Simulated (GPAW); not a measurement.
# Cost against accuracy in the optics of SnO (Romarchite)

Settings are changed, step by step, from a base run on SnO (Romarchite).

Calculated with GPAW 26.7.0; DFT, LDA, plane-wave PAW (GPAW data sets), scalar-relativistic, RPA, optical limit.

Report form: the programs' logs are mostly left out.

## (1) The starting structure

Symmetry: P4/nmm, No. 129, tetragonal system. Conventional cell: a = 3.799 Å, b = 3.799 Å, c = 4.841 Å, α = 90.00°, β = 90.00°, γ = 90.00°. Sn has 4 O at 2.22 Å nearest. Nearest to O lie 4 Sn at 2.22 Å. Farther neighbours and most contacts between anions are not listed.

## (2) Ground state

The self-consistent density comes first; it also tells whether there is a gap, which decides the occupations and the need for a Drude term.

This step: DFT, LDA, plane-wave PAW (GPAW data sets), scalar-relativistic, ground state (GPAW 26.7.0).

gs.py reads:

```python
from ase import Atoms
from ase.dft.bandgap import bandgap
from gpaw import GPAW, PW, FermiDirac

atoms = Atoms(['Sn', 'Sn', 'O', 'O'],
              cell=[[3.798600000000, 0.000000000000, 0.000000000000],
                    [0.000000000000, 3.798600000000, 0.000000000000],
                    [0.000000000000, 0.000000000000, 4.840800000000]],
              scaled_positions=[[0.000000000000, 0.500000000000, 0.763100000000],
                                [0.500000000000, 0.000000000000, 0.236900000000],
                                [0.500000000000, 0.500000000000, 0.000000000000],
                                [0.000000000000, 0.000000000000, 0.000000000000]],
              pbc=[True, True, True])
atoms.calc = GPAW(mode=PW(400), xc='LDA', kpts={'size': (6, 6, 5), 'gamma': True},
                  occupations=FermiDirac(0.05), maxiter=150, txt='gs.txt')
print('energy (eV)', atoms.get_potential_energy())
print('Fermi level (eV)', atoms.calc.get_fermi_level())
print('valence electrons', atoms.calc.get_number_of_electrons())
print('gap (eV)', bandgap(atoms.calc, output=None)[0])
print('direct gap (eV)', bandgap(atoms.calc, direct=True, output=None)[0])
atoms.calc.write('gs.gpw')
```

Command:

```
$ OMP_NUM_THREADS=1 python gs.py
```

Elapsed: 15 s, on 1 thread of Arm Neoverse V2, shared host; peak memory 0.15 GiB.

This step gave:

```
energy       : -22.68 eV
Fermi energy : 6.533 eV
electrons    : 40
```

The gap, 0.10 eV, is so small that the occupations stay smeared, and the carriers that the smearing makes get a Drude term.

## (3) Bands for the response

At the fixed density, many empty bands are solved on the mesh of the response, since the spectrum sums over them.

This step: DFT, LDA, plane-wave PAW (GPAW data sets), scalar-relativistic, bands at fixed density (GPAW 26.7.0).

nscf.py reads:

```python
from ase.dft.bandgap import bandgap
from gpaw import GPAW, FermiDirac

calc = GPAW('gs.gpw').fixed_density(kpts={'size': (10, 10, 8), 'gamma': True}, nbands=60, convergence={'bands': 54},
                                    occupations=FermiDirac(0.05), txt='nscf.txt')
print('gap (eV)', bandgap(calc, output=None)[0])
print('direct gap (eV)', bandgap(calc, direct=True, output=None)[0])
print('top band over the Fermi level (eV)', min(calc.get_eigenvalues(kpt=k)[53] for k in range(len(calc.get_ibz_k_points()))) - calc.get_fermi_level())
calc.write('full.gpw', mode='all')
```

Command:

```
$ OMP_NUM_THREADS=1 python nscf.py
```

Wall time 2.8 min (1 thread); peak memory 0.3 GiB.

## (4) Dielectric function, RPA

Transitions between filled and empty bands, summed over the zone, give the optical response, so mesh, band count and broadening shape it.

The induced potential is part of this response.

This step: DFT, LDA, plane-wave PAW (GPAW data sets), scalar-relativistic, RPA, optical limit (GPAW 26.7.0).

df.py reads:

```python
from gpaw.response.df import DielectricFunction

df = DielectricFunction('full.gpw', frequencies={'type': 'nonlinear', 'domega0': 0.03, 'omega2': 8},
                        ecut=30,
                        eta=0.15,
                        nbands=54,
                        rate=0.1,
                        txt='df.txt')
for direction in ['x', 'z']:
    df.get_dielectric_function(xc='RPA', direction=direction, filename=f'df_{direction}.csv')
```

Command:

```
$ OMP_NUM_THREADS=1 python df.py
```

The job ended after 27 s (1 thread; peak memory 0.25 GiB).

Sum at mesh points, not converged in k. The Im ε by photon energy; read off at these points:

```csv
photon energy (eV),E ∥ x,E ∥ z
0.5,0.194,0.415
1.0,0.199,0.187
1.5,0.419,0.337
2.0,1.67,1.31
2.5,4.90,3.20
3.0,10.8,4.28
3.5,9.41,7.06
4.0,7.30,8.18
4.5,9.70,12.4
5.0,7.96,10.1
5.5,5.13,5.74
6.0,4.18,4.53
6.5,3.44,4.41
7.0,3.45,5.05
7.5,3.16,3.02
8.0,3.75,2.14
8.5,3.65,1.89
9.0,2.73,2.04
9.5,2.51,1.89
10.0,2.41,1.43
10.5,2.44,1.66
11.0,2.32,1.36
11.5,1.60,1.54
12.0,1.20,1.17
12.5,1.10,0.943
13.0,0.956,0.851
13.5,0.868,0.700
14.0,0.986,0.758
14.5,0.872,1.23
15.0,1.27,1.17
15.5,1.76,0.827
16.0,1.43,0.727
16.5,1.01,0.709
17.0,0.898,0.608
17.5,0.706,0.500
18.0,0.771,0.409
18.5,0.777,0.337
19.0,0.662,0.361
19.5,0.595,0.262
```

## (5) Tetrahedron sum

Another way to do the sum over the zone.

df.py, as its differences from that of step 4:

```diff
@@ -6,5 +6,6 @@
                         nbands=54,
+                        integrationmode='tetrahedron integration',
                         rate=0.1,
                         txt='df.txt')
-for direction in ['x', 'z']:
+for direction in ['x']:
     df.get_dielectric_function(xc='RPA', direction=direction, filename=f'df_{direction}.csv')
```

Command:

```
$ OMP_NUM_THREADS=1 python df.py
```

Elapsed: 32 s, on 1 thread; peak memory 0.25 GiB.

The tetrahedron sum gives smoother curves; where it departs from the point sum, at least one of the two isn't converged on this mesh.

The runs together. The Im ε by photon energy; read off at these points:

| photon energy (eV) | base run | tetrahedron sum |
| --- | --- | --- |
| 0.50 | 0.194 | 0.0697 |
| 1.00 | 0.199 | 0.163 |
| 1.50 | 0.419 | 0.339 |
| 2.00 | 1.67 | 0.966 |
| 2.50 | 4.90 | 4.33 |
| 3.00 | 10.8 | 11.0 |
| 3.50 | 9.41 | 9.03 |
| 4.00 | 7.30 | 7.78 |
| 4.50 | 9.70 | 9.65 |
| 4.65 | 9.48 | 10.0 |
| 5.00 | 7.96 | 8.50 |
| 5.50 | 5.13 | 5.44 |
| 6.00 | 4.18 | 4.13 |
| 6.50 | 3.44 | 3.73 |
| 7.00 | 3.45 | 3.65 |
| 7.50 | 3.16 | 3.46 |
| 8.00 | 3.75 | 3.61 |
| 8.50 | 3.65 | 3.54 |
| 9.00 | 2.73 | 2.87 |
| 9.50 | 2.51 | 2.40 |
| 10.00 | 2.41 | 2.53 |
| 10.50 | 2.44 | 2.48 |
| 11.00 | 2.32 | 2.32 |
| 11.50 | 1.60 | 1.56 |
| 12.00 | 1.20 | 1.22 |
| 12.50 | 1.10 | 1.15 |
| 13.00 | 0.956 | 0.851 |
| 13.50 | 0.868 | 0.856 |
| 14.00 | 0.986 | 0.889 |
| 14.50 | 0.872 | 1.02 |
| 15.00 | 1.27 | 1.30 |
| 15.50 | 1.76 | 1.64 |
| 16.00 | 1.43 | 1.42 |
| 16.50 | 1.01 | 0.992 |
| 17.00 | 0.898 | 0.850 |
| 17.50 | 0.706 | 0.757 |
| 18.00 | 0.771 | 0.772 |
| 18.50 | 0.777 | 0.757 |
| 19.00 | 0.662 | 0.653 |
| 19.50 | 0.595 | 0.630 |

## (6) Carrier damping, 0.4 eV

The Drude term's damping is changed.

df.py, as its differences from that of step 5:

```diff
@@ -6,4 +6,3 @@
                         nbands=54,
-                        integrationmode='tetrahedron integration',
-                        rate=0.1,
+                        rate=0.4,
                         txt='df.txt')
```

Command:

```
$ OMP_NUM_THREADS=1 python df.py
```

The job ended after 28 s (1 thread; peak memory 0.25 GiB).

The runs together. The Im ε by photon energy; read off at these points:

```csv
photon energy (eV),base run,"carrier damping, 0.4 eV"
1.0,0.199,-
2.0,1.67,1.67
3.0,10.8,10.8
4.0,7.30,7.30
4.5,9.70,9.70
5.0,7.96,7.96
6.0,4.18,4.18
7.0,3.45,3.45
8.0,3.75,3.75
9.0,2.73,2.73
10.0,2.41,2.41
11.0,2.32,2.32
12.0,1.20,1.20
13.0,0.956,0.956
14.0,0.986,0.986
15.0,1.27,1.27
15.5,1.76,1.76
16.0,1.43,1.43
17.0,0.898,0.898
18.0,0.771,0.771
19.0,0.662,0.662
```

The most distinct maxima of the Im ε (base run) lie at 3.06 and 4.52 eV, the highest at 3.06 eV.

## (7) What came out

**Reading.** The carriers' damping of 0.1 eV is typed, not computed; it shapes the response at the lowest energies. Spin-orbit coupling is left out although heavy atoms are present. The gap is so small that the smearing puts carriers across it; at a true gap they would be absent, and excitons are missing too. In this version of GPAW the matrix elements of the optical limit are incomplete, which can lower ε − 1 by up to a tenth where first-row anions or d states rule, and shift it by more in d metals. GPAW's carrier term has the form −ωp²/(ω + i·rate)², which damps like twice the rate and fails at low energy, so the curves leave the lowest energies out. In the base run the sum runs over mesh points 0.17 Å⁻¹ apart with no interpolation, so peaks are partly noise of the mesh, and the Drude plasma energy, a sum over the Fermi surface, isn't converged.

[Machine, clock and banner lines and Python warnings are left out of the logs.]

[Logs are printed without paths, hosts, clocks, repeated set-up lines and the standing remarks that a program may print on its own settings, such as how far it seeks lower states.]

[Hosts, paths, dates, database ids (printed as entryN), source tags and the programs' standing remarks are cut or masked in the printed files.]
